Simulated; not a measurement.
# SiC (F-43m): Cu_Si, q = 0, part 2 of 2

One charge state (0) of a substitutional impurity in SiC (F-43m), run in a cell of 54 host atoms with 1 Si taken out and 1 Cu put in.

Plane-wave PAW DFT, r2SCAN; relaxation and single points of a defect supercell.

So far: The starting structure; Relaxing the atoms, r2SCAN.

**3. Single point**

Level of this step: plane-wave PAW DFT, r2SCAN; single point of a neutral defect supercell on the structure relaxed with r2SCAN; PAW set soft_1.

This run also reports how far each state near the gap is spread, and the spin density at the nuclei.

q0_M1.point/input.yaml reads:

```yaml
crystal:
  checkpoint: "../q0_M1.relax.run"
  host: checkpoint
basis:
  ecutwfc: 500
  xc_grid: 2
hamiltonian:
  xc: r2scan
  pseudopotentials: { kind: paw, paw: { folder: soft_1 } }
kpoints:
  mp_grid: { grid: [2, 2, 2], shift: [0.5, 0.5, 0.5] }
magnetization:
  spin_polarized: true
  initial_magnetization: 1
  spin_locking: { lock_magnetization: hard }
scf:
  occupations: { method: fixed }
  max_iter: 60
output:
  forces: true
  eigenvalues: true
  charged_corrections:
    epsilon: 7.06
    static_epsilon: 10.43
    defect_position: [0.333333, 0.666667, 0.666667]
  eigenstates: { localisation: true }
  populations: true
  efg: {}
  band_densities: [{ bands: [v1, v1] }, { bands: [c1, c1] }]
  write_density: true
  write_potential: true
  volumetric_format: npy
  elf: true
checkpoint:
  read: "../q0_M1.relax.run"
  write: "../q0_M1.point.run"
  compress: false
  write_wavefunctions: false
  write_every: 100000
```

The run is started by

```bash
> dft run input.yaml --threads 4 --pin off --max-ram 7536MiB --backend cpu --events-out ev --progress --plain --runs-dir out
```

Numbers of over 12 decimals in the logs are rounded to 6 here.

Output:

```text
[...]
crystal.checkpoint: the structure is that of <dir>, a `relax` run, at its step 6: its result, under r2scan at a charge of 0 e; 54 atoms read, 0 with a starting moment; crystal.structure_sha256 for this input is
[...]
Crystal: 54 atoms, lattice volume = 558.142 Å³
Basis set: ecut = 500 eV, 14163 PW (Γ), exchange–correlation on 144×144×144 points (8 copies of the dense FFT grid, shifted against one another)
Bands: 170, of which v1, the nominal top of the filled ones, is band 116 counted from 1 (115 counted from 0)
Symmetry: 1 space group operations
[...]
k-points: 4 of 8 (time reversal used)
[...]
Stability of the state it starts from, as read at its close in the collinear treatment: not read, because the mixer in use, unlike msr1, does not test its closes by its own steps (another_mixer); its run was given moments
Starting moments: Σ|m| = 1 μB on 54 of 54 sites; this step starts from the density that it was given
[...]
SCF iter   1: F=—  HF=-30052.861512 eV  |F-HF|=—  |Δ(HF+E_count)|=         —  Δρ=1.15e-6 (↑1.15e-6 ↓1.05e-6)  dr2=1.62e-8  dr2_τ=8.42e-11  dr2_m=1.42e-10  M=1.000 μB ∫|m|=1.353 μB  β_m=1.20  ethr=2.21e-11  ⟨swp⟩=3.0  Hψ=3202  notcnv=0
[...]
SCF iter   2: F=-30052.861512 eV  HF=-30052.861512 eV  |F-HF|=6.85e-9  |Δ(HF+E_count)|=   4.96e-9  Δρ=8.71e-7 (↑8.71e-7 ↓8.10e-7)  dr2=9.42e-9  dr2_τ=4.88e-11  dr2_m=7.08e-11  M=1.000 μB ∫|m|=1.353 μB  ethr=7.00e-12  ⟨swp⟩=7.0  Hψ=6354  notcnv=0
SCF 1 converged in 2 iterations: F = -30052.861512 eV  dr2 = 9.42e-9
[...]
this state was not tested for a lower state beside it, because the mixer in use, unlike msr1, does not test its closes by its own steps (another_mixer; see scf.mixing.algorithm and scf.lower_state_search)
SCF converged after 2 iterations
Magnetization: 1.0000 μB (116.0000 up, 115.0000 down)
Absolute magnetization: 1.3821 μB (∫|ρ↑−ρ↓|, with the PAW one-centre terms)
[...]
Per-site moments (μB) at R_I (Å): [(-6.086433873780133e-5, 0.777864), (0.000169932, 0.778080), (6.7166123729996604e-6, 0.777724), [... 51 left out ...]
Free energy (F): -30052.861512 eV
[...]
Internal energy: -30052.861512 eV  (E = F + TS)
E sigma→0 (E₀):  -30052.861512 eV
Fermi energy:    10.163674 (↑ 10.134363, ↓ 10.192985) eV
[...]
--- Forces (eV/Å), atoms counted from 1 ---
  atom   1  Si    -0.00004665    -0.00007226    -0.00025923
  atom   2  C     -0.00007851     0.00012351    -0.00025027
  [... 15 atoms left out ...]
  atom  18  C     -0.00096405     0.00081048    -0.00165107
  [... 2 atoms left out ...]
  atom  21  Si    -0.00171761    -0.00017217    -0.00091294
  [... 8 atoms left out ...]
  atom  30  C      0.00326879    -0.00111019    -0.00098245
  atom  31  Si     0.00085249     0.00024782    -0.00069408
  [... 2 atoms left out ...]
  atom  34  C      0.00114848    -0.00088016     0.00075106
  atom  35  Cu    -0.00065506     0.00153193     0.00153038
  atom  36  C     -0.00155636    -0.00078629    -0.00052078
  [... 10 atoms left out ...]
  atom  47  Si    -0.00112771    -0.00033296     0.00093485
  [... 3 atoms left out ...]
  atom  51  Si    -0.00006133    -0.00012753     0.00005553
  [... 1 atom left out ...]
  atom  53  Si    -0.00082877     0.00025281     0.00064047
  [... 1 atom left out ...]
  max |Σ_I F_I| component: 4.24e-3 eV/Å
--- PAW observables at the nuclei: V_zz in 10²¹ V/m², potentials from the cell's mean, atoms counted from 1 ---
  [... 34 lines on atoms farther from the defect left out ...]
  atom  18  C  V_zz =    +2.123041   η = 0.0917   by run symmetry: allowed
            electrostatic potential = -418.326356 V   contact ρ = 866.487914 e/Å³   contact ρ_s (e/Å³): all electrons +0.174633, valence +0.287692
  [... 4 lines on atoms farther from the defect left out ...]
  atom  21  Si V_zz =    +0.962167   η = 0.8858   by run symmetry: allowed
[...]
atom  30  C  V_zz =    +2.268788   η = 0.0999   by run symmetry: allowed
[...]
atom  31  Si V_zz =    -0.840084   η = 0.3940   by run symmetry: allowed
[...]
atom  34  C  V_zz =    +2.129276   η = 0.0913   by run symmetry: allowed
[...]
atom  35  Cu V_zz =    -2.492152   η = 0.1947   by run symmetry: allowed
[...]
atom  36  C  V_zz =    +1.354780   η = 0.0339   by run symmetry: allowed
[...]
atom  47  Si V_zz =    +0.960589   η = 0.8982   by run symmetry: allowed
[...]
atom  51  Si V_zz =    -0.893969   η = 0.9495   by run symmetry: allowed
[...]
atom  53  Si V_zz =    -0.839518   η = 0.3950   by run symmetry: allowed
[...]
--- Band table (eV; the first three rows and the last of 8) ---
[...]
[... further k-points left out ...]
--- Löwdin populations: 54 sites ---
  site symbol       q [e]    m [muB]
     0     Si      2.9447    -0.0003
     1      C      4.9685     0.0003
  [... 15 atoms left out ...]
    17      C      4.9460     0.1904
  [... 2 atoms left out ...]
    20     Si      2.9612    -0.0075
  [... 8 atoms left out ...]
    29      C      4.9474    -0.0995
    30     Si      2.9560    -0.0089
  [... 2 atoms left out ...]
    33      C      4.9457     0.1896
    34     Cu     17.9600     0.1548
    35      C      4.9820     0.3754
  [... 10 atoms left out ...]
    46     Si      2.9616     0.0032
  [... 3 atoms left out ...]
    50     Si      2.9591    -0.0060
  [... 1 atom left out ...]
    52     Si      2.9560    -0.0088
  [... 1 atom left out ...]
  spilling = 0.009811 (of n_electrons = 231.000000)
--- Band densities, each state counted as filled ---
  window                                       electrons  max residual (eV)  cut levels
  bands: [v1, v1]                    1.000000 + 1.000000             2.5e-5           0
  bands: [c1, c1]                    1.000000 + 1.000000             2.5e-5           0
```

Run time: 51 s. Hardware: 4 threads of Arm Neoverse V2, shared host; peak memory 2.9 GiB; 3.3 min of CPU time.

From eigenstates.tsv, first k-point; energies on the run's zero. The participation number counts the atoms that a state is spread over, of 54; bands count from 0.

```
spin  band  energy (eV)  occupation  participation  largest share on  share
down   109        8.584        1.00           35.5               C10   0.05
down   110        8.749        1.00           35.1               C36   0.06
down   111        8.756        1.00           35.4               C36   0.06
down   112        9.152        1.00           33.6               C10   0.05
down   113        9.165        1.00           33.8               C10   0.05
down   114       10.193        1.00            7.5              Cu35   0.23
down   115       10.381        0.00            9.1              Cu35   0.23
down   116       10.510        0.00            7.2              Cu35   0.22
down   117       12.418        0.00           48.5               Si9   0.03
down   118       12.425        0.00           48.4               Si9   0.03
down   119       12.427        0.00           48.4               Si9   0.03
  up   110        8.722        1.00           35.7               C36   0.06
  up   111        8.724        1.00           35.8               C36   0.06
  up   112        9.130        1.00           33.3               C10   0.05
  up   113        9.142        1.00           33.6               C10   0.05
  up   114        9.624        1.00            7.0               C36   0.26
  up   115       10.134        1.00            7.9              Cu35   0.20
  up   116       10.362        0.00            7.1               C30   0.27
  up   117       12.392        0.00           48.7               Si9   0.03
  up   118       12.418        0.00           48.4               Si9   0.03
  up   119       12.420        0.00           48.5               Si9   0.03
  up   120       13.177        0.00           46.1              Si29   0.03
```

Valence electrons by atom (Löwdin), nearest atoms first, with the excess over far atoms of the same element, which can also hold differences between inequivalent host sites (the log counts sites from 0):

```
atom  distance from the centre (Å)  electrons  excess
Cu35                          0.01     17.960       -
 C36                          1.99      4.982   0.021
 C34                          2.00      4.946  -0.015
 C18                          2.00      4.946  -0.015
 C30                          2.01      4.947  -0.014
Si53                          3.07      2.956   0.010
Si47                          3.07      2.962   0.016
Si21                          3.08      2.961   0.015
```

The largest moments in the atoms' spheres: Cu35 0.19, C36 0.18, C18 0.10, C34 0.10, C30 -0.04, C54 0.04 μB.

Contact couplings A = (2/3) μ0 ge μB gN μN ρs / (2S h), for each element's most abundant magnetic isotope:

```
atom  isotope  distance from the centre (Å)  contact spin density (e/Å³)  A (MHz)
Cu35     63Cu                          0.01                       -0.471    -82.7
 C36      13C                          1.99                        0.349     58.1
 C18      13C                          2.00                        0.175     29.1
 C34      13C                          2.00                        0.174     28.9
 C32      13C                          4.74                        0.122     20.3
 C54      13C                          4.74                        0.122     20.3
 C30      13C                          2.01                       -0.110    -18.4
Si23     29Si                          3.08                       -0.138     18.2
Si29     29Si                          3.09                       0.0954    -12.6
Si31     29Si                          3.08                      -0.0899     11.8
```

Spin density in the ac plane at fractional y = 0.667, through the centre, with atoms of Si and Cu within 0.45 Å of it.

Ten even steps from '0' (0.00 e/Å³) to '9' (0.57 e/Å³), each cell a mean:
```
00000000000000000000000000
00000000000000000000000000
00000000000000000000000000
00000000000000000000000000
00000000001000000000000000
00000000001100000000000000
00000001310100000000000000
00000002981000000000000000
00000001562000000000000000
00000000100000000000000000
00000000000000000000000000
00000000000000000000000000
00000000000000000000000000
00000000000000000000000000
00000000000000000000000000
00000000000000000000000000
00000000000000000000000000
00000000000000000000000000
00000000000000000000000000
00000000000000000000000000
00000000000000000000000000
00000000000000000000000000
00000000000000000000000000
00000000000000000000000000
```
Columns run along a (9.2 Å), rows up along c (9.2 Å). Atoms in or near the plane, at fractional coordinates: Si at (0.00, 0.00), Si at (0.00, 0.33), Si at (0.00, 0.67), Si at (0.33, 0.00), Si at (0.33, 0.33), Cu at (0.33, 0.67), Si at (0.67, 0.00), Si at (0.67, 0.33), Si at (0.67, 0.67).

Electrostatic potential energy in the ac plane at fractional y = 0.667, through the centre, with atoms of Si and Cu within 0.45 Å of it. With pseudopotentials it is smooth inside the atoms' cores, unlike the true potential.

Ten even steps from '_' (-27 eV) to '@' (12 eV), each cell a mean:
```
==..::##@@@@##::::==__==%%@@@@**..--::__**@@@@%%==..
..__--##@@@@@@##--....++%%@@@@@@**::__..**@@@@@@%%++
##**##%%@@@@@@@@%%##**##@@@@@@@@@@%%****%%@@@@@@@@@@
@@%%%%@@@@@@@@@@@@@@%%%%@@@@@@@@@@@@%%%%%%@@@@@@@@@@
@@##**##@@@@@@%%@@@@%%**##@@@@%%%%@@%%****%%@@%%%%%%
**##****%%%%++--==##%%##**%%##==--++####++**%%**----
..==##%%@@%%--____..**%%%%%%##......::**##%%%%++__..
**..++%%@@@@==______..##@@@@%%::::**::--%%@@@@**..==
==..::##@@@@%%::______==@@@@@@**..--::__**@@@@%%==..
....--##@@@@@@##--....++@@@@@@@@**::....**@@@@@@%%==
##**##%%@@@@@@@@@@##**%%@@@@@@@@@@%%****%%@@@@@@@@%%
@@%%%%%%@@@@@@@@@@@@@@@@@@@@@@@@@@@@%%%%%%@@@@@@@@@@
@@%%****%%@@%%%%%%@@%%##%%@@@@%%%%%%%%****%%@@%%%%%%
**##**++##%%++--==**%%****%%##==--==####++**%%**----
..==####%%%%--__....++####%%##..__..::**##%%%%++__..
**..++%%@@%%==..**==..**%%@@%%::::**::::%%@@@@**..==
==..::##@@@@##::::--__==%%@@@@**..--::__**@@@@%%==..
....--##@@@@@@##--....++%%@@@@@@**::....**@@@@@@%%==
##**##%%@@@@@@@@%%##**##@@@@@@@@@@%%****%%@@@@@@@@@@
@@%%%%%%@@@@@@@@@@@@%%%%@@@@@@@@@@@@%%%%%%@@@@@@@@@@
@@%%****%%@@%%%%%%@@##++##@@@@%%%%@@%%****%%@@%%%%%%
**##**++##%%++--==####++**%%##==--++####++**%%**----
..==####%%%%--__....**%%##%%##..__..::##%%%%%%++__..
**..==%%@@%%==..**==..##@@@@%%::::##::::%%@@@@**..==
```
Columns run along a (9.2 Å; values clipped at the 3rd and 97th percentile), rows up along c (9.2 Å). Atoms in or near the plane, at fractional coordinates: Si at (0.00, 0.00), Si at (0.00, 0.33), Si at (0.00, 0.67), Si at (0.33, 0.00), Si at (0.33, 0.33), Cu at (0.33, 0.67), Si at (0.67, 0.00), Si at (0.67, 0.33), Si at (0.67, 0.67).

ELF in the ac plane at fractional y = 0.667, through the centre, with atoms of Si and Cu within 0.45 Å of it. It is the smooth field of the valence electrons, not physical close to the nuclei.

Values, 13 rows by 16 columns, each cell a mean:
```
0.41 0.37 0.36 0.31 0.30 0.37 0.39 0.39 0.30 0.32 0.33 0.39 0.40 0.31 0.31 0.32
0.79 0.81 0.49 0.13 0.20 0.65 0.84 0.67 0.27 0.13 0.53 0.83 0.76 0.36 0.11 0.41
0.77 0.76 0.69 0.29 0.15 0.35 0.69 0.74 0.71 0.41 0.52 0.77 0.73 0.73 0.49 0.43
0.59 0.82 0.69 0.31 0.18 0.28 0.31 0.63 0.82 0.64 0.32 0.70 0.79 0.79 0.79 0.31
0.33 0.41 0.46 0.24 0.18 0.47 0.21 0.22 0.43 0.44 0.29 0.32 0.49 0.49 0.52 0.29
0.73 0.72 0.38 0.11 0.15 0.20 0.21 0.20 0.13 0.15 0.52 0.76 0.63 0.25 0.10 0.37
0.74 0.78 0.71 0.45 0.26 0.54 0.65 0.64 0.51 0.26 0.53 0.77 0.76 0.65 0.33 0.38
0.71 0.79 0.76 0.83 0.42 0.54 0.83 0.76 0.83 0.59 0.39 0.80 0.76 0.80 0.76 0.33
0.36 0.59 0.65 0.69 0.42 0.34 0.50 0.69 0.68 0.60 0.31 0.40 0.65 0.64 0.67 0.31
0.57 0.53 0.31 0.17 0.27 0.51 0.55 0.41 0.21 0.24 0.42 0.57 0.48 0.24 0.18 0.34
0.76 0.82 0.65 0.27 0.23 0.66 0.82 0.72 0.37 0.16 0.50 0.79 0.79 0.53 0.18 0.36
0.76 0.75 0.75 0.76 0.39 0.64 0.79 0.72 0.79 0.51 0.49 0.80 0.73 0.78 0.66 0.37
0.46 0.76 0.74 0.80 0.46 0.38 0.67 0.75 0.78 0.64 0.32 0.57 0.78 0.74 0.76 0.32
```
Columns run along a (9.2 Å), rows up along c (9.2 Å). Atoms in or near the plane, at fractional coordinates: Si at (0.00, 0.00), Si at (0.00, 0.33), Si at (0.00, 0.67), Si at (0.33, 0.00), Si at (0.33, 0.33), Cu at (0.33, 0.67), Si at (0.67, 0.00), Si at (0.67, 0.33), Si at (0.67, 0.67).

From the caveats of place-levels on the r2SCAN run of this state at a 2×2×2 shifted mesh, each cut to its opening words:

- charge 0 (1 μB): its alignment with the host at atomic sites is doubtful: the mean over the far sites moves by -0.0502 eV from their farther parts to their nearer, more than [...]
- charge 0 (1 μB): filled levels lie above empty ones at the fixed electron count
- charge 0 (1 μB): flagged: stability check not made

**4. Results**

```json
{"charge": "0", "total moment": "1.00 μB, locked in the input", "energy gained in the first finished relaxation of this state as set up": "2.01 eV, from the randomly displaced start", "largest displacement from the ideal sites": "0.12 Å", "neighbours of Cu35": "C 2.00, C 2.00, C 2.00, C 2.00, Si 3.08, Si 3.08, Si 3.08, Si 3.08, Si 3.08, Si 3.08, Si 3.08, Si 3.08, Si 3.08, Si 3.08 Å", "move of Cu35 off its site": "0.00 Å", "states at the filling edge": "highest filled above lowest empty", "largest moment in an atom's sphere": "0.19 μB on Cu35; 1 other comes within a tenth of that"}
```

**Reading.** At charge 0 the cell relaxes by 2.01 eV from its start (a figure that depends in part on that start) in its first finished relaxation; after the last one (r2SCAN) atoms stand up to 0.12 Å from the ideal sites. place-levels (r2SCAN) holds charge 0 at 1 μB, and puts (+1/0) at 0.35 eV and (0/−1) at 0.93 eV above the valence top, with a gap of 1.71 eV. The energy fell by 2.012 eV from the randomly displaced start; against the sites as typed, C30 ends farthest off, by 0.12 Å, once the mean shift is taken out. Under r2SCAN at a 2×2×2 shifted mesh, the highest filled level lies above the lowest empty one, over k-points or spin channels, which fixed occupations don't describe. What this leaves open: r2SCAN makes the gap too small and tends to spread out bound carriers.

[Logs are printed without paths, hosts, clocks, repeated set-up lines and the standing remarks that a program may print on its own settings, such as how far it seeks lower states.]

[Hosts, paths, dates, database ids (printed as entryN), source tags and the programs' standing remarks are cut or masked in the printed files.]

[A defect's name tells the site on which it was built; relaxed atoms can leave that site.]

[For some hosts the program warned that the k-mesh of the response run may be too coarse for force constants and the static dielectric constant; such warnings are not shown here.]
